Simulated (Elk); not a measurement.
# Which kernel shows the exciton? All-electron spectra of AlAs (F-43m)

Wanted: ε₂ and ε(0) of AlAs (F-43m) at five levels, with cost.

Main program and level: Elk 11.2.3 (patched build); PBE with a scissors shift, linear response and BSE, all-electron APW+lo.

### 1. Set-up

It takes space group F-43m (No. 216, cubic). The conventional cell has a = 5.661 Å, b = 5.661 Å, c = 5.661 Å, α = 90.00°, β = 90.00°, γ = 90.00°. Nearest to Al lie 4 As at 2.45 Å. As has 4 Al at 2.45 Å nearest. Farther neighbours are not listed.

The cell and positions come from the Crystallography Open Database and are kept as given unless a step says otherwise.

### 2. Ground state

The input, elk.in:

```
tasks
  0

xctype
  20

rgkmax
  8.5

gmaxvr
  18.0

lmaxapw
  10

lmaxo
  8

nxlo
  2

lorbcnd
  .true.

autolinengy
  .true.

tshift
  .false.

ngridk
  6 6 6

swidth
  0.0005

maxscl
  80

sppath
  './'

avec
  0.0000000000 5.3486808231 5.3486808231
  5.3486808231 0.0000000000 5.3486808231
  5.3486808231 5.3486808231 -0.0000000000

atoms
  2
  'Al.in'
  1
  0.0000000000 0.0000000000 0.0000000000
  'As.in'
  1
  0.2500000000 0.2500000000 0.2500000000
```

The run is started by

```
$ OMP_NUM_THREADS=4 elk > log
```

Numbers of over 12 decimals in the logs are rounded to 6 here.

Log:

```text
┌─────────────────────────┐
│ Elk code version 11.2.3 │
└─────────────────────────┘

All units are atomic (Hartree, Bohr, etc.)

┌─────────────────────────────────────────────────┐
│ Ground-state run starting from atomic densities │
└─────────────────────────────────────────────────┘

Lattice vectors :
   0.000000000       5.348680823       5.348680823
   5.348680823       0.000000000       5.348680823
   5.348680823       5.348680823      -0.000000000

Reciprocal lattice vectors :
 -0.5873584081      0.5873584081      0.5873584081
  0.5873584081     -0.5873584081      0.5873584081
  0.5873584081      0.5873584081     -0.5873584081

Unit cell volume      :    306.0342570
Brillouin zone volume :   0.8105308728

Muffin-tin inner radius fraction :   0.1000000000E-01

Nuclei treated as point charges

Species : 1 (Al)
 parameters loaded from : Al.in
 name : aluminium
 nuclear charge    :   -13.00000000
 electronic charge :    13.00000000
 atomic mass :    49184.33496
 muffin-tin radius :    2.191436007
 number of radial points in muffin-tin :    793
 inner part over the whole radius :   0.9832858087E-02
 number on inner part of muffin-tin    :    552
 approximate nuclear radius :   0.5839653600E-04
 number of mesh points to nuclear radius :    244
 atomic positions (lattice), magnetic fields (Cartesian) :
  1 :   0.00000000  0.00000000  0.00000000    0.00000000  0.00000000  0.00000000

Species : 2 (As)
 parameters loaded from : As.in
 name : arsenic
 nuclear charge    :   -33.00000000
 electronic charge :    33.00000000
 atomic mass :    136573.7220
 muffin-tin radius :    2.390657462
 number of radial points in muffin-tin :    993
 inner part over the whole radius :   0.9873314957E-02
 number on inner part of muffin-tin    :    702
 approximate nuclear radius :   0.7712558785E-04
 number of mesh points to nuclear radius :    341
 atomic positions (lattice), magnetic fields (Cartesian) :
  1 :   0.25000000  0.25000000  0.25000000    0.00000000  0.00000000  0.00000000

Total number of atoms per unit cell :    2
Total muffin-tin volume :    101.3156209
 ratio of muffin-tin to unit cell volume :   0.3310597379

Spin treatment :
 spin-unpolarised

Number of Bravais lattice symmetries :   48
Number of crystal symmetries         :   24
Crystal has no inversion symmetry
Complex Hermitian eigensolver will be used

k-point grid :      6     6     6
k-point offset :    0.000000000       0.000000000       0.000000000
k-point set is reduced with full crystal symmetry group
Total number of k-points :       22

Muffin-tin radius times maximum |G+k| :    8.500000000
 using average radius
Maximum |G+k| for APW functions       :    3.710094548
Maximum (1/2)|G+k|²                   :    6.882400778
Maximum |G| for potential and density :    18.00000000
Constant for pseudocharge density :   11
 order of it for each species :   18  18
[...]
core electron kinetic       :      2311.3092097742
 Coulomb                     :     -4957.4642364349
 Coulomb potential           :     -3857.8238262039
 nuclear-nuclear             :     -301.74812094027
 electron-nuclear            :     -5458.9022479792
 Hartree                     :      803.18613248452
 Madelung                    :     -3028.5523233330
 xc potential                :     -139.00470011648
 exchange                    :     -100.46294951158
 correlation                 :     -2.114306
 electron entropic           :    -0.10215132817761E-11
 total energy                :     -2504.2953754387

Difference between fixed linearisation and Fermi energies (dlefe) :  -0.1695892356

Density of states at Fermi energy :   0.1998766424E-06
 (states/Hartree/unit cell)

Estimated indirect band gap :   0.7158616578E-01
 from k-point 1 to k-point 16
Estimated direct band gap   :   0.8696235366E-01
 at k-point 1

Charges :
 core                        :    22.00000000
 valence                     :    24.00000000
 interstitial                :    3.029458189
 muffin-tins (core leakage)
  species : 1 (Al)
   atom 1                    :    11.17171766     (  0.5049913936E-03)
  species : 2 (As)
   atom 1                    :    31.79882415     (  0.1531257718E-03)
 total in muffin-tins        :    42.97054181
 total calculated charge     :    45.99938609
 total charge                :    46.00000000
 error                       :   0.6139143948E-03

[... loops left out ...]

┌──────────────────┐
│ Loop number : 15 │
└──────────────────┘

Energies :
 Fermi                       :     0.167926
 sum of occupied eigenvalues :     -1436.1210073670
 electron kinetic            :      2555.3310156551
 core electron kinetic       :      2311.0421759238
 Coulomb                     :     -4956.7593255916
 Coulomb potential           :     -3858.2477070966
 nuclear-nuclear             :     -301.74812094027
 electron-nuclear            :     -5456.9419932493
 Hartree                     :      801.93078859797
 Madelung                    :     -3027.6354720433
 xc potential                :     -133.20431592555
 exchange                    :     -100.41105230936
 correlation                 :     -2.115638
 electron entropic           :    -0.10215167582633E-11
 total energy                :     -2503.9550005005

Difference between fixed linearisation and Fermi energies (dlefe) :  -0.1735089155

Density of states at Fermi energy :   0.1998765912E-06
 (states/Hartree/unit cell)

Estimated indirect band gap :   0.5296013026E-01
 from k-point 1 to k-point 16
Estimated direct band gap   :   0.7546947983E-01
 at k-point 1

Charges :
 core                        :    22.00000000
 valence                     :    24.00000000
 interstitial                :    3.105894602
 muffin-tins (core leakage)
  species : 1 (Al)
   atom 1                    :    11.22048033     (  0.4912541969E-03)
  species : 2 (As)
   atom 1                    :    31.67362507     (  0.1534794555E-03)
 total in muffin-tins        :    42.89410540
 total calculated charge     :    45.99939691
 total charge                :    46.00000000
 error                       :   0.6030907974E-03

┌──────────────────────────────┐
│ Self-consistent loop stopped │
└──────────────────────────────┘

Warning : core states of species 1 leak from the muffin-tin :   0.4912541969E-03

Warning : core states of species 2 leak from the muffin-tin :   0.1534794555E-03

Wrote STATE.OUT
```

Wall time 19 s (4 threads of Arm Neoverse V1, shared host); peak memory 0.16 GiB.

Gap 1.44 eV, least direct gap 2.05 eV on this mesh.

### 3. TB09 potential

Changes to elk.in since step 2:

```diff
@@ -4,3 +4,3 @@
 xctype
-  20
+  100 208 12
 
@@ -18,9 +18,3 @@
 
-nxlo
-  2
-
 lorbcnd
-  .true.
-
-autolinengy
   .true.
@@ -37,3 +31,15 @@
 maxscl
-  80
+  200
+
+mixtype
+  1
+
+epspot
+  1.e-5
+
+epsengy
+  1.0
+
+beta0
+  0.05
```

The run is started by

```
$ OMP_NUM_THREADS=4 elk > log
```

Log:

```text
┌─────────────────────────┐
│ Elk code version 11.2.3 │
└─────────────────────────┘

All units are atomic (Hartree, Bohr, etc.)

┌─────────────────────────────────────────────────┐
│ Ground-state run starting from atomic densities │
└─────────────────────────────────────────────────┘

Lattice vectors :
   0.000000000       5.348680823       5.348680823
   5.348680823       0.000000000       5.348680823
   5.348680823       5.348680823      -0.000000000

Reciprocal lattice vectors :
 -0.5873584081      0.5873584081      0.5873584081
[...]
species : 2 (As)
   atom 1                    :    31.73509151     (  0.1410986047E-03)
 total in muffin-tins        :    42.90420239
 total calculated charge     :    45.99952655
 total charge                :    46.00000000
 error                       :   0.4734532710E-03

Tran-Blaha '09 constant c :    1.181106057

┌──────────────────────────────┐
│ Self-consistent loop stopped │
└──────────────────────────────┘

Warning : core states of species 1 leak from the muffin-tin :   0.3942726401E-03

Warning : core states of species 2 leak from the muffin-tin :   0.1410986047E-03

Wrote STATE.OUT
[key lines of the parts left out:]
total energy                :     -2401.2582545736
```

Elapsed: 6 min, on 4 threads; peak memory 0.18 GiB.

Gap 2.21 eV, least direct gap 3.19 eV on this mesh. The potential's own target was not met, but the gap had settled. The shift taken is 1.140 eV.

### 4. Shifted mesh for spectra

Spectra converge faster on a mesh shifted off the symmetry points, so the states are solved again there.

Changes to elk.in since step 3:

```diff
@@ -4,3 +4,3 @@
 xctype
-  100 208 12
+  20
 
@@ -18,3 +18,9 @@
 
+nxlo
+  2
+
 lorbcnd
+  .true.
+
+autolinengy
   .true.
@@ -25,3 +31,3 @@
 ngridk
-  6 6 6
+  4 4 4
 
@@ -31,15 +37,9 @@
 maxscl
-  200
+  80
 
-mixtype
-  1
+vkloff
+  0.05 0.15 0.25
 
-epspot
-  1.e-5
-
-epsengy
-  1.0
-
-beta0
-  0.05
+nempty
+  10
```

The run is started by

```
$ OMP_NUM_THREADS=4 elk > log
```

Log:

```text
┌─────────────────────────┐
│ Elk code version 11.2.3 │
└─────────────────────────┘

All units are atomic (Hartree, Bohr, etc.)

┌─────────────────────────────────────────────────┐
│ Ground-state run starting from atomic densities │
└─────────────────────────────────────────────────┘

Lattice vectors :
   0.000000000       5.348680823       5.348680823
   5.348680823       0.000000000       5.348680823
   5.348680823       5.348680823      -0.000000000

Reciprocal lattice vectors :
 -0.5873584081      0.5873584081      0.5873584081
[...]
species : 1 (Al)
   atom 1                    :    11.21955338     (  0.4911186045E-03)
  species : 2 (As)
   atom 1                    :    31.67937112     (  0.1535609062E-03)
 total in muffin-tins        :    42.89892450
 total calculated charge     :    45.99939638
 total charge                :    46.00000000
 error                       :   0.6036242452E-03

┌──────────────────────────────┐
│ Self-consistent loop stopped │
└──────────────────────────────┘

Warning : core states of species 1 leak from the muffin-tin :   0.4911186045E-03

Warning : core states of species 2 leak from the muffin-tin :   0.1535609062E-03

Wrote STATE.OUT
[key lines of the parts left out:]
total energy                :     -2503.9530660474
```

The job ended after 45 s (4 threads; peak memory 0.17 GiB; 2.8 min of CPU time).

Gap 1.55 eV, least direct gap 2.41 eV on this mesh.

### 5. Independent particles

The simplest spectrum: a sum over transitions, no local fields.

Changes to elk.in since step 4:

```diff
@@ -1,3 +1,4 @@
 tasks
-  0
+  120
+  121
 
@@ -33,8 +34,2 @@
 
-swidth
-  0.0005
-
-maxscl
-  80
-
 vkloff
@@ -44,2 +39,20 @@
   10
+
+swidth
+  0.00551
+
+scissor
+  0.04191
+
+gmaxrf
+  2.5
+
+wplot
+  243 100 0
+  0.0 0.4481
+
+optcomp
+  1 1
+  2 2
+  3 3
```

The run is started by

```
$ OMP_NUM_THREADS=4 elk > log
```

Log:

```text
┌─────────────────────────────────┐
│ Elk code version 11.2.3 started │
└─────────────────────────────────┘

Info(readinput): the functional depends on the density's gradient
 muffin-tin radial points multiplied by    2.00000
 (not where nrmtscf is given)

┌────────────────────┐
│ Current task : 120 │
└────────────────────┘
Info(checkmt): changed muffin-tin radius of species 1 (Al) from   2.2000 to   2.1914
Info(checkmt): changed muffin-tin radius of species 2 (As) from   2.4000 to   2.3907

Info(genpmat): 1 of 64 k-points
Info(genpmat): 2 of 64 k-points
[... further progress lines ...]

Info(writepmat):
 momentum matrix elements written to file PMAT.OUT

┌────────────────────┐
│ Current task : 121 │
└────────────────────┘
Info(dielectric): 1 of 64 k-points
Info(dielectric): 3 of 64 k-points
[... further progress lines ...]

Info(dielectric):
 dielectric tensor written to EPSILON_ij.OUT
 optical conductivity written to SIGMA_ij.OUT
 for components
  i = 1, j = 1
  i = 2, j = 2
  i = 3, j = 3

┌──────────────────┐
│ Elk code stopped │
└──────────────────┘
```

The job ended after 1.8 s (4 threads; peak memory 0.12 GiB; 5.8 s of CPU time).

ε(0) = 9.95, tallest peak 41.3 at 5.42 eV.

### 6. RPA with local fields

Local fields come in through the Hartree kernel.

Changes to elk.in since step 5:

```diff
@@ -1,4 +1,3 @@
 tasks
-  120
-  121
+  320
 
@@ -47,3 +46,3 @@
 gmaxrf
-  2.5
+  1.5
 
@@ -57,2 +56,5 @@
   3 3
+
+fxctype
+  1
```

The run is started by

```
$ OMP_NUM_THREADS=4 elk > log
```

Log:

```text
┌─────────────────────────────────┐
│ Elk code version 11.2.3 started │
└─────────────────────────────────┘

Info(readinput): the functional depends on the density's gradient
 muffin-tin radial points multiplied by    2.00000
 (not where nrmtscf is given)

┌────────────────────┐
│ Current task : 320 │
└────────────────────┘
Info(checkmt): changed muffin-tin radius of species 1 (Al) from   2.2000 to   2.1914
Info(checkmt): changed muffin-tin radius of species 2 (As) from   2.4000 to   2.3907
Info(tddftlr): 1 of 64 k-points
Info(tddftlr): 2 of 64 k-points
[... further progress lines ...]

Info(tddftlr):
 Dielectric tensor written to EPSILON_TDDFT_ij.OUT
 Inverse written to EPSINV_TDDFT_ij.OUT
 Macroscopic part written to EPSM_TDDFT_ij.OUT
 for components
  i = 1, j = 1
  i = 2, j = 2
  i = 3, j = 3

 Faraday angle parameters Δδ and Δβ written to FARADAY.OUT
 MOKE Kerr angle written to KERR_TDDFT.OUT
 Magnetic linear dichroism (MLD) spectrum written to MLD.OUT

 Note that the q-vector is zero and therefore the head of the
 tensor is a 3 × 3 matrix and the wings are 3 × ngrf matrices

┌──────────────────┐
│ Elk code stopped │
└──────────────────┘
```

It took 4.8 s on 4 threads; peak memory 0.13 GiB.

ε(0) = 9.21, tallest peak 34.6 at 5.47 eV.

### 7. Bootstrap kernel

The bootstrap kernel is long-ranged and tied to the screening, and can bind an exciton.

Changes to elk.in since step 6:

```diff
@@ -58,3 +58,3 @@
 fxctype
-  1
+  210
```

The run is started by

```
$ OMP_NUM_THREADS=4 elk > log
```

Log:

```text
┌─────────────────────────────────┐
│ Elk code version 11.2.3 started │
└─────────────────────────────────┘

Info(readinput): the functional depends on the density's gradient
 muffin-tin radial points multiplied by    2.00000
 (not where nrmtscf is given)

┌────────────────────┐
│ Current task : 320 │
└────────────────────┘
Info(checkmt): changed muffin-tin radius of species 1 (Al) from   2.2000 to   2.1914
Info(checkmt): changed muffin-tin radius of species 2 (As) from   2.4000 to   2.3907
Info(tddftlr): 1 of 64 k-points
Info(tddftlr): 2 of 64 k-points
[...]
Info(tddftlr): done 10 bootstrap iterations
 head of matrix v⁻¹⸍² f_xc v⁻¹⸍² :   0.9049260575E-01
  multiplied by -4π gives α :   -1.137163622

Info(tddftlr):
 Dielectric tensor written to EPSILON_TDDFT_ij.OUT
 Inverse written to EPSINV_TDDFT_ij.OUT
 Macroscopic part written to EPSM_TDDFT_ij.OUT
 for components
  i = 1, j = 1
  i = 2, j = 2
  i = 3, j = 3

 Faraday angle parameters Δδ and Δβ written to FARADAY.OUT
 MOKE Kerr angle written to KERR_TDDFT.OUT
 Magnetic linear dichroism (MLD) spectrum written to MLD.OUT

 Note that the q-vector is zero and therefore the head of the
 tensor is a 3 × 3 matrix and the wings are 3 × ngrf matrices

┌──────────────────┐
│ Elk code stopped │
└──────────────────┘
```

Elapsed: 4.8 s, on 4 threads; peak memory 0.13 GiB.

ε(0) = 9.98, tallest peak 33.6 at 4.32 eV.

### 8. Adiabatic LDA kernel

A local kernel lacks the 1/q² term that binds excitons in a solid.

Changes to elk.in since step 7:

```diff
@@ -58,3 +58,3 @@
 fxctype
-  210
+  3
```

The run is started by

```
$ OMP_NUM_THREADS=4 elk > log
```

Log:

```text
┌─────────────────────────────────┐
│ Elk code version 11.2.3 started │
└─────────────────────────────────┘

Info(readinput): the functional depends on the density's gradient
 muffin-tin radial points multiplied by    2.00000
 (not where nrmtscf is given)

┌────────────────────┐
│ Current task : 320 │
└────────────────────┘
Info(checkmt): changed muffin-tin radius of species 1 (Al) from   2.2000 to   2.1914
Info(checkmt): changed muffin-tin radius of species 2 (As) from   2.4000 to   2.3907
Info(tddftlr): 1 of 64 k-points
Info(tddftlr): 2 of 64 k-points
[... further progress lines ...]

Info(tddftlr):
 Dielectric tensor written to EPSILON_TDDFT_ij.OUT
 Inverse written to EPSINV_TDDFT_ij.OUT
 Macroscopic part written to EPSM_TDDFT_ij.OUT
 for components
  i = 1, j = 1
  i = 2, j = 2
  i = 3, j = 3

 Faraday angle parameters Δδ and Δβ written to FARADAY.OUT
 MOKE Kerr angle written to KERR_TDDFT.OUT
 Magnetic linear dichroism (MLD) spectrum written to MLD.OUT

 Note that the q-vector is zero and therefore the head of the
 tensor is a 3 × 3 matrix and the wings are 3 × ngrf matrices

┌──────────────────┐
│ Elk code stopped │
└──────────────────┘
```

It took 6.5 s on 4 threads; peak memory 0.13 GiB; 19 s of CPU time.

ε(0) = 9.39, tallest peak 36.1 at 5.47 eV.

### 9. Inverse dielectric matrix

The static inverse dielectric matrix screens the electron-hole attraction in the next steps.

Changes to elk.in since step 8:

```diff
@@ -1,3 +1,3 @@
 tasks
-  320
+  180
 
@@ -46,3 +46,3 @@
 gmaxrf
-  1.5
+  2.5
 
@@ -56,5 +56,2 @@
   3 3
-
-fxctype
-  3
```

The run is started by

```
$ OMP_NUM_THREADS=4 elk > log
```

Log:

```text
┌─────────────────────────────────┐
│ Elk code version 11.2.3 started │
└─────────────────────────────────┘

Info(readinput): the functional depends on the density's gradient
 muffin-tin radial points multiplied by    2.00000
 (not where nrmtscf is given)

┌────────────────────┐
│ Current task : 180 │
└────────────────────┘
Info(checkmt): changed muffin-tin radius of species 1 (Al) from   2.2000 to   2.1914
Info(checkmt): changed muffin-tin radius of species 2 (As) from   2.4000 to   2.3907

Info(epsinv): 1 of 10 q-points
Info(epsinv): 2 of 10 q-points
[... further progress lines ...]

Info(writeepsinv):
 inverse RPA dielectric function, ϵ⁻¹(G,G',q,w), written to EPSINV.OUT

┌──────────────────┐
│ Elk code stopped │
└──────────────────┘
```

Elapsed: 81 s, on 4 threads; peak memory 0.13 GiB; 5.2 min of CPU time.

### 10. BSE

Light makes an electron and a hole together. The Bethe-Salpeter equation adds their screened attraction and their exchange, in a window of bands around the gap.

Changes to elk.in since step 9:

```diff
@@ -1,3 +1,5 @@
 tasks
-  180
+  185
+  186
+  187
 
@@ -57,2 +59,8 @@
 
+nvbse
+  3
+
+ncbse
+  3
+
 sppath
```

The run is started by

```
$ OMP_NUM_THREADS=4 elk > log
```

Log:

```text
┌─────────────────────────────────┐
│ Elk code version 11.2.3 started │
└─────────────────────────────────┘

Info(readinput): the functional depends on the density's gradient
 muffin-tin radial points multiplied by    2.00000
 (not where nrmtscf is given)

┌────────────────────┐
│ Current task : 185 │
└────────────────────┘
Info(checkmt): changed muffin-tin radius of species 1 (Al) from   2.2000 to   2.1914
Info(checkmt): changed muffin-tin radius of species 2 (As) from   2.4000 to   2.3907

Info(writehmlbse): setting up BSE Hamiltonian matrix
Info(hmlxbse): 1 of 64 k-points
Info(hmlxbse): 2 of 64 k-points
[... further progress lines ...]

Info(writehmlbse): BSE Hamiltonian matrix written to HMLBSE.OUT

┌────────────────────┐
│ Current task : 186 │
└────────────────────┘
Info(writeevbse): diagonalising the BSE Hamiltonian matrix

Info(writeevbse):
 BSE eigenvectors and eigenvalues written to EVBSE.OUT
 BSE eigenvalues written to EIGVAL_BSE.OUT

┌────────────────────┐
│ Current task : 187 │
└────────────────────┘

Info(dielectric_bse):
 dielectric tensor written to EPSILON_BSE_ij.OUT
 for components
  i = 1, j = 1
  i = 2, j = 2
  i = 3, j = 3

┌──────────────────┐
│ Elk code stopped │
└──────────────────┘
```

It took 42 s on 4 threads; peak memory 0.14 GiB.

ε(0) = 10.88, tallest peak 39.5 at 3.91 eV; lowest state 3.262 eV.

The ε₂, BSE has structure finer than the step of the table below, so its rows give means over 0.5 eV, whole bins alone (the curve runs from 0 to 12.1 eV). Peaks (eV: height): 3.91: 39.5, 4.97: 29.3.

Broadening 0.15 eV; scissors 1.14 eV from TB09; shifted mesh; transition window only; mean of xx, yy and zz. Limits: finite bands, cutoff and mesh; coarse k mesh; exciton not shown settled in the k mesh. Table of ε₂, BSE by photon energy; means over each step:

```csv
photon energy (eV),"ε₂, BSE"
0.5,0.0829
1.0,0.183
1.5,0.329
2.0,0.591
2.5,1.26
3.0,5.75
3.5,14.5
4.0,31.6
4.5,19.4
5.0,26.0
5.5,10.6
6.0,7.04
6.5,6.92
7.0,2.88
7.5,2.45
8.0,2.51
8.5,2.55
9.0,1.91
9.5,1.29
10.0,1.05
10.5,0.603
11.0,0.411
11.5,0.283
```

[end of part 1 of 2]

[Paths, hosts, dates, memory and timing lines, banners, echoed tables and standing remarks are left out of the program output.]

[Logs are printed without paths, hosts, clocks, repeated set-up lines and the standing remarks that a program may print on its own settings, such as how far it seeks lower states.]

[Runs of the session that timed out or met a known fault of the program may be left out.]

[Hosts, paths, dates, database ids (printed as entryN), source tags and the programs' standing remarks are cut or masked in the printed files.]
